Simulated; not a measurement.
# From LDA to G0W0: SnS2 (P6_3mc), part 2 of 3

Wanted: the gap of SnS2 (P6_3mc) with a many-body correction, and the time that it takes.

LDA, then G0W0 on it, plane waves, PAW. Known limits of the many-body steps: finite bands, screening cutoff and k mesh; no spin-orbit coupling in G0W0.

So far. Step 2 (The LDA band structure): Over mesh and path the gap is 1.214 eV, from k = (0.133, 0.133, 0.000) to k = (0.500, 0.000, 0.000). The least direct gap found is 1.438 eV, at k = (0.500, 0.000, 0.000). On the 12×12×2 mesh alone the same run gives 1.229 eV, so that mesh misses an edge of LDA: 1.229 − 1.214 = +0.015 eV.

### 3. G0W0 on the 6×6×2 mesh

G0W0 replaces the xc potential by a self-energy built once from the orbitals of the start. Levels are corrected in the window of bands that the input names, at points of the mesh.

This step: G0W0 on LDA, plane waves, PAW; PAW set soft_1.

File input.yaml:

```yaml
crystal:
  lattice:
    - [3.6758468805, 0.0, 0.0]
    - [-1.8379234402, 3.1833767789, 0.0]
    - [0.0, 0.0, 12.33894862]
  atoms:
    - { symbol: Sn, position: [0.33333333, 0.66666667, 0.62501007] }
    - { symbol: Sn, position: [0.66666667, 0.33333333, 0.12501007] }
    - { symbol: S, position: [0.66666667, 0.33333333, 0.74340412] }
    - { symbol: S, position: [0.33333333, 0.66666667, 0.24340412] }
    - { symbol: S, position: [0.0, 0.0, 0.00658781] }
    - { symbol: S, position: [0.0, 0.0, 0.50658781] }
kpoints:
  mp_grid: { grid: [6, 6, 2] }
hamiltonian:
  xc: lda
  pseudopotentials: { kind: paw, paw: { folder: soft_1 }, xc_functional: pbe }
scf:
  occupations: { method: fixed }
gw:
  n_empty_bands: 1069
  ecut_chi: 220.0
  qp_bands: [v2, c2]
  qp_kpoints: band_edges
  screening: { model: contour_deformation }
```

Launch:

```sh
dft run input.yaml --threads 4 --pin off --max-ram 138240MiB --backend cuda --events-out ev --progress --plain --runs-dir out --devices 1 --max-vram 26GiB
```

Numbers of over 12 decimals in the logs are rounded to 6 here.

Output:

```text
GPUs: using 1 of 1 available (devices: 1).
[...]
GPU FFT provider: cuFFT
GPU libraries: cuBLAS 13.8.2, cuFFT 12.4.0, cuSOLVER 12.3.4
Crystal: 6 atoms, lattice volume = 144.386 Å³
Basis set: ecut = 420 eV, 2837 PW (Γ)
Bands: 32, of which v1, the nominal top of the filled ones, is band 26 counted from 1 (25 counted from 0)
Symmetry: 12 space group operations
[...]
k-points: 14 of 72
[...]
GPU buffer pool allocated for 56250 grid points (all kernels)
[...]
SCF iter   1: F=—  HF=-15240.136771 eV  |F-HF|=—  |Δ(HF+E_count)|=         —  Δρ=2.89e-2  dr2=1.66e0  ethr=3.10e-3  ⟨swp⟩=4.9  Hψ=1873  notcnv=0  defer=56
[...]
SCF iter   9: F=-15239.621466 eV  HF=-15239.621466 eV  |F-HF|=3.34e-8  |Δ(HF+E_count)|=   1.59e-7  Δρ=3.93e-6  dr2=4.69e-8  ethr=1.92e-10  ⟨swp⟩=11.2  Hψ=2191  notcnv=0
SCF 1 converged in 9 iterations: F = -15239.621466 eV  dr2 = 4.69e-8
[...]
NSCF: frozen V_eff on 14 k-points, pencils in batches of 32, up to order 128
the band table was solved once the SCF had ended and its energy, with any forces and stress, was formed, with the checks that follow a solve (1939 applications of the Hamiltonian). They found nothing against the state; the energy, forces and stress were not computed again (output.eigenvalues in the input reference)
[...]
NSCF: frozen V_eff on 14 k-points
G₀W₀ screening: q 1/14
[... further progress lines ...]
SCF converged after 9 iterations
Free energy (F): -15239.621466 eV
[...]
Internal energy: -15239.621466 eV  (E = F + TS)
E sigma→0 (E₀):  -15239.621466 eV
Fermi energy:    5.398143 eV
[...]
--- Band table (eV; the first three rows and the last of 14) ---
  k-point 0: bands = [... 22 lower, 5.1897, 5.2648, 5.2648, 5.3483, 7.1626, 8.1824, 8.9065, 8.9878, ... 2 higher]
  k-point 1: bands = [... 22 lower, 5.2300, 5.2300, 5.2300, 5.2300, 7.7707, 7.7707, 8.9464, 8.9464, ... 2 higher]
  k-point 2: bands = [... 22 lower, 4.3551, 5.2677, 5.3497, 5.3927, 8.1044, 8.2239, 9.7028, 10.0124, ... 2 higher]
  k-point 13: bands = [... 22 lower, 4.7233, 4.7233, 4.7249, 4.7249, 7.9310, 7.9310, 11.4106, 11.4106, ... 2 higher]
--- G₀W₀: contour deformation, 7 samples at zero and on the imaginary axis and 1 off it, 72 q-points, 1069 empty bands' worth ---
  eigenvalues of the whole cell's RPA ε∞ on this k-mesh (on a slab, of 1 + 4πα/V) = 5.0817, 8.5835, 8.5835; static W/v taken at q = 0 is 0.130099
  bands read: the sum over 1095 bands ends inside a degenerate multiplet in 7 slots, whose members it reads at an even weight; the widest, k=1: bands 1093 to 1096 (counted from 1) at 3/4 each
  gw.qp_kpoints: band_edges: 13 of 14 stored k-points solved, in 1 pass; an edge of the gap read off the rows below is read off those points alone
    valence top: of the k-points left out ik 13 came nearest to being solved in a further pass, in band 26 (counted from 1, as in the quasiparticle table): it holds the edge there only if its correction is more favourable than any solved in that band by at least 0.655 eV; those differ by 0.101 eV
    conduction bottom: of the k-points left out ik 13 came nearest to being solved in a further pass, in band 28 (counted from 1, as in the quasiparticle table): it holds the edge there only if its correction is more favourable than any solved in that band by at least 1.294 eV; those differ by 0.052 eV
    ik  band        ε_KS         Σx   Σc(E_QP)       V_xc       Z   E_QP_lin       E_QP  E_QP is
     0    25      5.2648   -18.2745     1.5729   -16.1260  0.7300     4.6816     4.6893  root
     0    26      5.3483   -18.2726     1.9719   -15.6237  0.7272     4.6607     4.6715  root
     0    27      7.1626   -11.5570    -3.6556   -15.5629  0.7775     7.5141     7.5129  root
     0    28      8.1824   -12.1808    -3.9982   -16.5601  0.7604     8.5663     8.5635  root
     1    25      5.2300   -18.2511     1.5917   -16.0839  0.7293     4.6466     4.6545  root
     1    26      5.2300   -18.2511     1.5917   -16.0839  0.7293     4.6466     4.6545  root
     1    27      7.7707   -12.1779    -3.7386   -16.2544  0.7664     8.1102     8.1086  root
     1    28      7.7707   -12.1779    -3.7386   -16.2544  0.7664     8.1102     8.1086  root
     2    25      5.3497   -18.2640     1.9576   -15.6337  0.7271     4.6664     4.6772  root
     2    26      5.3927   -18.2525     1.5577   -16.1063  0.7315     4.7969     4.8043  root
     2    27      8.1044   -11.9396    -3.9573   -16.2718  0.7537     8.4819     8.4793  root
     2    28      8.2239   -11.7501    -4.0353   -16.1721  0.7521     8.6136     8.6106  root
     3    25      5.3320   -18.1955     1.5888   -16.0180  0.7306     4.7357     4.7434  root
     3    26      5.3320   -18.1955     1.5888   -16.0180  0.7306     4.7357     4.7434  root
     3    27      8.1775   -11.8521    -3.9986   -16.2315  0.7525     8.5612     8.5583  root
     3    28      8.1775   -11.8521    -3.9986   -16.2315  0.7525     8.5612     8.5583  root
     4    25      5.2281   -18.1560     1.9700   -15.5200  0.7258     4.5508     4.5621  root
     4    26      5.2777   -18.2234     1.6320   -15.9918  0.7297     4.6700     4.6782  root
     4    27      7.1590   -10.6602    -3.6911   -14.7191  0.7662     7.5285     7.5268  root
     4    28      7.4311   -10.6788    -3.8318   -14.8873  0.7634     7.8100     7.8078  root
     5    25      5.1860   -18.1260     1.6764   -15.8504  0.7282     4.5781     4.5867  root
     5    26      5.1860   -18.1260     1.6764   -15.8504  0.7282     4.5781     4.5867  root
     5    27      7.3149   -10.7594    -3.7609   -14.8904  0.7639     7.6870     7.6850  root
     5    28      7.3149   -10.7594    -3.7609   -14.8904  0.7639     7.6870     7.6850  root
     6    25      5.1085   -18.0983     1.9961   -15.4402  0.7242     4.4346     4.4466  root
     6    26      5.1915   -18.2220     1.6780   -15.9399  0.7283     4.5787     4.5875  root
     6    27      6.6274   -10.4077    -3.5088   -14.2623  0.7700     6.9745     6.9733  root
     6    28      6.9306   -10.6669    -3.6558   -14.6845  0.7666     7.2940     7.2924  root
     7    25      5.0890   -18.1123     1.7277   -15.7813  0.7265     4.4764     4.4858  root
     7    26      5.0890   -18.1123     1.7277   -15.7813  0.7265     4.4764     4.4858  root
     7    27      6.8546   -10.8358    -3.5458   -14.7177  0.7660     7.1921     7.1908  root
     7    28      6.8546   -10.8358    -3.5458   -14.7177  0.7660     7.1921     7.1908  root
     8    25      4.7421   -17.5610     1.9790   -14.9626  0.7207     4.1097     4.1228  root
     8    26      5.3981   -18.2622     1.8853   -15.7149  0.7280     4.7259     4.7362  root
     8    27      8.0287   -11.6896    -3.9613   -16.0333  0.7496     8.4140     8.4111  root
     8    28      8.2353   -11.8289    -4.0938   -16.3107  0.7441     8.6268     8.6233  root
     9    25      5.2191   -18.1235     1.8964   -15.5778  0.7265     4.5592     4.5699  root
     9    26      5.2191   -18.1235     1.8964   -15.5778  0.7265     4.5592     4.5699  root
     9    27      8.1335   -11.7691    -4.0295   -16.1842  0.7471     8.5224     8.5191  root
     9    28      8.1335   -11.7691    -4.0295   -16.1842  0.7471     8.5224     8.5191  root
    10    25      4.9636   -17.8750     1.9860   -15.2450  0.7221     4.3074     4.3196  root
    10    26      5.1127   -17.9973     1.9682   -15.3749  0.7240     4.4470     4.4585  root
    10    27      7.5953   -11.2131    -3.7815   -15.3548  0.7562     7.9576     7.9555  root
    10    28      7.8001   -11.4236    -3.9143   -15.7122  0.7513     8.1769     8.1744  root
    11    25      5.0894   -17.9793     1.9389   -15.3937  0.7242     4.4314     4.4427  root
    11    26      5.0894   -17.9793     1.9389   -15.3937  0.7242     4.4314     4.4427  root
    11    27      7.7112   -11.3641    -3.8455   -15.5748  0.7533     8.0787     8.0764  root
    11    28      7.7112   -11.3641    -3.8455   -15.5748  0.7533     8.0787     8.0764  root
    12    25      4.6840   -17.5584     2.0888   -14.8396  0.7162     4.0398     4.0541  root
    12    26      5.0821   -18.1017     1.9380   -15.5176  0.7234     4.4248     4.4361  root
    12    27      8.0030   -11.3323    -4.0137   -15.7305  0.7473     8.3904     8.3875  root
    12    28      8.0030   -11.3323    -4.0137   -15.7305  0.7473     8.3904     8.3875  root
```

The job ended after 76 s (1 × NVIDIA H100 80GB HBM3 (shared by 3 runs) with 4 threads of AMD EPYC 7R13 (Zen 3), shared host; peak memory 4.2 GiB; 2.5 min of CPU time).

Numbers from this step:

```yaml
bands_summed: 1095
rpa_eps_infinity_on_this_mesh_eigenvalues: 5.082, 8.583, 8.583
plane_waves_in_the_screening_matrix: 1091
q_points_in_the_mesh: 72
g0w0_gap_over_the_corrected_points: 2.169 eV
k_of_the_valence_top: 0, 0.1667, 0
k_of_the_conduction_bottom: 0, -0.5, 0
starting_gap_on_the_mesh: 1.229 eV
z_at_the_valence_top: 0.7315
z_at_the_conduction_bottom: 0.7700
least_direct_g0w0_gap_over_the_corrected_points: 2.386 eV
```

Over 13 of 14 irreducible mesh points the G0W0 gap is 2.169 eV, from k = (0.000, 0.167, 0.000) to k = (0.000, -0.500, 0.000). The LDA gap of this run on the mesh is 1.229 eV. Other states bound it: the two that bound the G0W0 gap lie 1.235 eV apart in LDA, so state for state the correction is 2.169 − 1.235 = +0.934 eV, while gap against gap it is 2.169 − 1.229 = +0.940 eV. The start of this run differs from the step before in mesh (12×12×2 and 6×6×2).

Labels follow the order of the start: v1 is the top filled band, c1 the lowest empty one; levels that stay degenerate share a row, the window can cut a multiplet, doubted levels are not marked in this list, bands outside the window were not corrected, and the list may be a part of the corrected levels. Levels before and after the correction, in eV, zero at the valence-band top of each column:

|  | conduction bottom | valence top |
| --- | --- | --- |
| Kohn-Sham | 1.23 | 0.00 |
| G0W0 | 2.17 | 0.00 |

|  | level | occupation | energy (eV) |
| --- | --- | --- | --- |
| Kohn-Sham | (0 0.167 0) v2 | 2 | -0.048 |
| Kohn-Sham | (0 0.167 0) v1 | 2 | -0.005 |
| Kohn-Sham | (0 0.167 0) c1 | 0 | 2.706 |
| Kohn-Sham | (0 0.167 0) c2 | 0 | 2.826 |
| Kohn-Sham | (0 -0.5 0) v2 | 2 | -0.290 |
| Kohn-Sham | (0 -0.5 0) v1 | 2 | -0.207 |
| Kohn-Sham | (0 -0.5 0) c1 | 0 | 1.229 |
| Kohn-Sham | (0 -0.5 0) c2 | 0 | 1.532 |
| G0W0 | (0 0.167 0) v2 | 2 | -0.127 |
| G0W0 | (0 0.167 0) v1 | 2 | 0.000 |
| G0W0 | (0 0.167 0) c1 | 0 | 3.675 |
| G0W0 | (0 0.167 0) c2 | 0 | 3.806 |
| G0W0 | (0 -0.5 0) v2 | 2 | -0.358 |
| G0W0 | (0 -0.5 0) v1 | 2 | -0.217 |
| G0W0 | (0 -0.5 0) c1 | 0 | 2.169 |
| G0W0 | (0 -0.5 0) c2 | 0 | 2.488 |

The parts of the quasiparticle energy for the two states that bound the G0W0 gap, in eV on the run's own scale (QP = start + Σx + Σc − Vxc, with Σc at the quasiparticle energy):

| edge | k | band | start | Σx | Σc | Vxc | Z | QP |
| --- | --- | --- | --- | --- | --- | --- | --- | --- |
| valence top | (0.000, 0.167, 0.000) | 26 | 5.393 | −18.253 | 1.558 | −16.106 | 0.732 | 4.804 |
| conduction bottom | (0.000, -0.500, 0.000) | 27 | 6.627 | −10.408 | −3.509 | −14.262 | 0.770 | 6.973 |

[end of part 2 of 3]

[Paths, hosts, dates, memory and timing lines, banners, echoed tables and standing remarks are left out of the program output.]

[Logs are printed without paths, hosts, clocks, repeated set-up lines and the standing remarks that a program may print on its own settings, such as how far it seeks lower states.]

[Runs of the session that timed out or met a known fault of the program may be left out.]

[Cells called generated may have been cut or substituted from an entry of the Crystallography Open Database or the Materials Project.]

[Hosts, paths, dates, database ids (printed as entryN), source tags and the programs' standing remarks are cut or masked in the printed files.]

[Where an RPA ε∞ is given, it is that of the G0W0 mesh and is not shown converged in it. Names of k-points follow the symmetry that the program found, which can be lower than the space group named. Band edges on a path are those of the sampled points; other points can move an edge, and change direct to indirect where valleys lie close.]

[Hybrid gaps are those of their k-mesh and are not shown converged in it.]
